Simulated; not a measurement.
# AgI: hot electrons and the phonons, part 4 of 4

How does electronic heating change the bonding of AgI? The cell was relaxed beforehand at this level; its volume lies 11.9 % under that of the starting entry.

DFT LDA, scalar-relativistic, plane waves, PAW.

So far, highest frequency (cm⁻¹): step 11 (dispersion with thermal carriers, carrier screening no) 121.

## Step 13: Phonons, smearing width 0.9 eV, width 0.9 eV

A run of this session that gave no result, listed at the end.

The input, input.yaml:

```yaml
crystal:
  lattice:
    - [4.171468169, 0.0, 0.057030102]
    - [0.0, 4.1718588061, 0.0]
    - [-0.080635087, 0.0, 5.8980686156]
  atoms:
    - { symbol: Ag, position: [0.2499930728, 0.25, 0.2500051522] }
    - { symbol: Ag, position: [0.7500069272, 0.75, 0.7499948478] }
    - { symbol: I, position: [0.749995867, 0.75, 0.2499975216] }
    - { symbol: I, position: [0.250004133, 0.25, 0.7500024784] }
kpoints:
  mp_grid: { grid: [8, 8, 6] }
hamiltonian:
  xc: lda
scf:
  occupations: { method: fermi_dirac, width: 0.9 }
  n_extra_bands: 10
output:
  eigenvalues: true
phonons:
  method: dfpt
```

Run with:

```
> dft run input.yaml --threads 4 --pin off --max-ram 8192MiB --backend cpu --events-out ev --progress --plain --runs-dir out
```

Numbers of over 12 decimals in the logs are rounded to 6 here.

The program printed:

```text
Warning: the atoms were moved onto the symmetric positions of the space group found under crystal.symmetry.tolerance 1.0e-5 (fractional; no operation is sought that the atoms, as they stand in a round, miss by more than twice it, and no atom is moved by as much as it), and the run uses the moved positions. Before a round's move an operation carried an atom to 8.39e-5 Å from where it should land, the largest such dist [...]
scf.n_extra_bands = 10 over 36 filled bands (N_el = 72.0): the run solves 46 bands
Engine: dft, aarch64-unknown-linux-gnu
Pseudopotentials: kind: paw
Pseudopotential: Ag, paw, valence charge 19, recommended cutoff 420 eV (normal), Ag.paw
Pseudopotential: I, paw, valence charge 17, recommended cutoff 420 eV (normal), I.paw
Functional definition: SPW92
  exchange = slater_x
  correlation = pw_c
Crystal: 4 atoms, lattice volume = 102.662 Å³
Basis set: ecut = 420 eV, 1963 PW (Γ), exchange–correlation on 60×60×80 points (8 copies of the dense FFT grid, shifted against one another)
Bands: 46, of which v1, the nominal top of the filled ones, is band 36 counted from 1 (35 counted from 0)
Symmetry: 32 space group operations
k-points: 130 of 384 (irreducible under 2 space group operations, time reversal used)
Non-local potential: Ag, projectors of the file, l = 0: 3, l = 1: 2, l = 2: 2, l = 3: 1
Non-local potential: I, projectors of the file, l = 0: 2, l = 1: 2, l = 2: 2, l = 3: 2
PAW form: soft (Blöchl's): semilocal exchange-correlation on the pseudo side does not see the compensation charge
PAW frozen core: Ag, regenerated for the run's functional, and the local potential with it (the file was generated under x = pbe(κ = 0.804, μ = 0.219515), c = pbe(β = 0.066725))
PAW frozen core: I, regenerated for the run's functional, and the local potential with it (the file was generated under x = pbe(κ = 0.804, μ = 0.219515), c = pbe(β = 0.066725))
PAW one-centre angular grid: Ag, 590 points (default); XC on 64 Gauss nodes
PAW one-centre angular grid: I, 590 points (default); XC on 64 Gauss nodes
Initial density: superposition of atomic densities (neutral atoms: chi_scale 0, normalization atom), corrected by the library's trained network
Initial wavefunctions: pseudopotential atomic-orbital guess
Functional: x = slater, c = lda
SCF iter   1: F=—  HF=-29629.947082 eV  |F-HF|=—  |Δ(HF+E_count)|=         —  Δρ=1.89e-2  dr2=3.27e-1  ethr=1.77e-3  ⟨swp⟩=9.3  Hψ=25468  notcnv=0
preconditioner: auto → LDOS  [metal: Δε(μ)=0.233 eV  Ē_g=10.772 eV  σ=0.900 eV  W_gap=0.06  n_scr=28 (ndim 8)  ℏωp=22.0 eV  f_vac=0.031  D(μ)=1.31/eV (n_scr^D=6)  β→1.0]
SCF iter   2: F=—  HF=-29629.966225 eV  |F-HF|=—  |Δ(HF+E_count)|=   1.91e-2  Δρ=2.12e-2  dr2=3.60e-1  ethr=4.54e-4  ⟨swp⟩=2.0  Hψ=11796  notcnv=0
SCF iter   3: F=—  HF=-29629.855762 eV  |F-HF|=—  |Δ(HF+E_count)|=   1.10e-1  Δρ=1.35e-3  dr2=1.46e-3  ethr=4.54e-4  ⟨swp⟩=2.0  Hψ=10373  notcnv=0
SCF iter   4: F=—  HF=-29629.855523 eV  |F-HF|=—  |Δ(HF+E_count)|=   2.39e-4  Δρ=1.01e-4  dr2=5.84e-6  ethr=2.02e-6  ⟨swp⟩=2.0  Hψ=11421  notcnv=0
SCF iter   5: F=—  HF=-29629.855517 eV  |F-HF|=—  |Δ(HF+E_count)|=   5.93e-6  Δρ=1.95e-5  dr2=3.41e-7  ethr=8.11e-9  ⟨swp⟩=2.5  Hψ=11735  notcnv=0
SCF iter   6: F=—  HF=-29629.855517 eV  |F-HF|=—  |Δ(HF+E_count)|=   1.45e-7  Δρ=3.71e-6  dr2=8.27e-9  ethr=4.73e-10  ⟨swp⟩=2.2  Hψ=10667  notcnv=0
SCF iter   7: F=—  HF=-29629.855517 eV  |F-HF|=—  |Δ(HF+E_count)|=   2.30e-9  Δρ=3.25e-7  dr2=6.70e-11  ethr=1.15e-11  ⟨swp⟩=2.7  Hψ=11385  notcnv=0
SCF iter   8: F=-29629.855517 eV  HF=-29629.855517 eV  |F-HF|=0.00e0  |Δ(HF+E_count)|=   3.27e-9  Δρ=2.19e-8  dr2=3.53e-13  ethr=1.00e-12  ⟨swp⟩=5.7  Hψ=27539  notcnv=0
WARN: the bands leave out some 9.697e-5 electrons a cell, over the threshold 1e-5 (by scf.eigensolver.empty_state_threshold): the first level above them, at 20.0655 eV, would hold 2.294e-4 of 2 at k-index 21, k = (0.1250, 0.0000, 0.1667) — raise scf.n_extra_bands (try 61 bands in all)
SCF 1 converged in 8 iterations: F = -29629.855517 eV  dr2 = 3.53e-13
[...]
Step failed. What follows is not a result of the run: it is the report of the last solve that finished, which converged after 8 SCF iterations.
Free energy (F): -29629.855517 eV
Harris-Foulkes:  -29629.855517 eV  (|F-HF|=0.00e0)
Internal energy: -29625.948546 eV  (E = F + TS)
E sigma→0 (E₀):  -29627.902031 eV
Entropy (-TS):   -3.906971 eV (-976.743 meV/atom)
Fermi energy:    11.899706 eV
--- Per-component energies (eV) ---
  E_band       = -1301.905402
  E_kinetic    = 1438.363931
  E_local      = -8840.039206  (includes V_loc(G=0)·N_el)
  E_nonlocal   = 3.608280
  E_hartree    = 4244.533346
  E_xc         = -621.650525
  E_vxc        = -726.071002  (∫ρ·V_xc dr)
  E_paw        = -16861.424983  (= ΣΔE_a)
  E_vpaw       = -1666.834820  (= ΣTr[D̂ρ^β])
  E_aug_tail   = 0.000728  (compensation charges beyond the density's cutoff)
  E_ewald      = -8992.352163
  E_core_change = 3.012045  (= ΣΔE_core)
  E_smearing   = -3.906971  (= −TS)
  E_closure    = -0.000000  (closes the sum)
  Σ components = -29629.855517   (vs F -29629.855517, Δ=0.00e0)
--- Band table (eV; the first three rows and the last of 130) ---
  k-point 0: bands = [... 32 lower, 7.8947, 9.2111, 9.2121, 9.2121, 11.0703, 11.7891, 16.1768, 19.0225, ... 6 higher]
  k-point 1: bands = [... 32 lower, 8.1037, 9.0155, 9.1779, 9.1779, 11.3508, 12.4913, 16.2533, 18.2636, ... 6 higher]
  k-point 2: bands = [... 32 lower, 8.4657, 8.8081, 9.0523, 9.0523, 12.2553, 13.7883, 16.4871, 16.8102, ... 6 higher]
  k-point 129: bands = [... 32 lower, 7.7631, 7.7631, 8.3910, 8.3910, 13.9948, 13.9948, 16.6773, 16.6773, ... 6 higher]
End of that report.
Error: the smearing window of the DFPT response is not contained in the computed bands: every one of the 46 bands at (channel 0, k = (0, 0, 0); k in fractional coordinates), the highest at 20.2809 eV, sits below the window's edge ε_F + 10σ = 20.8997 eV — raise `scf.n_extra_bands` so the smearing tail is resolved (the edge, from the smearing's own ε_F + 10σ on, is sized on the computed levels, and can lie further out once there are more). An automatic count can also stay short for want of memory
```

Elapsed: 11 s, on 4 threads of Arm Neoverse V1, shared host; peak memory 0.69 GiB.

The run ended with an error after its SCF cycle had converged; no result of it is taken.

## Step 14: Outcome

```yaml
fermi_dirac_width_x_as_an_electron_temperature_ev_first_and_last: 0.05 and 0.9
electron_temperature_k_first_and_last: 580 and 10444
pressure_change_gpa_first_and_last: -0.025 and 1.437
gap_between_the_band_sets_ev_first_and_last: 0.1569 and 0.2583
fermi_level_valence_top_ev_first_and_last: 0.1305 and 1.088
```

At the last point the carriers raise the mean pressure on the clamped cell by 1.4 GPa. Frequencies are ranked by size, not followed by pattern, so where modes cross a single mode can soften far more than these figures show. Members whose phonon run failed have blanks; those runs are listed at the end. In the members of the series only the zone centre was solved for the phonons. The ions stay cold while the electrons are hot. Spin–orbit coupling is left out, which can shift and split bands of the heavier elements. The relaxation ended in space group Fm-3m.

[Launcher and loader lines and one remark on files are left out of these logs.]

[Logs are printed without paths, hosts, clocks, repeated set-up lines and the standing remarks that a program may print on its own settings, such as how far it seeks lower states.]

[Hosts, paths, dates, database ids (printed as entryN), source tags and the programs' standing remarks are cut or masked in the printed files.]
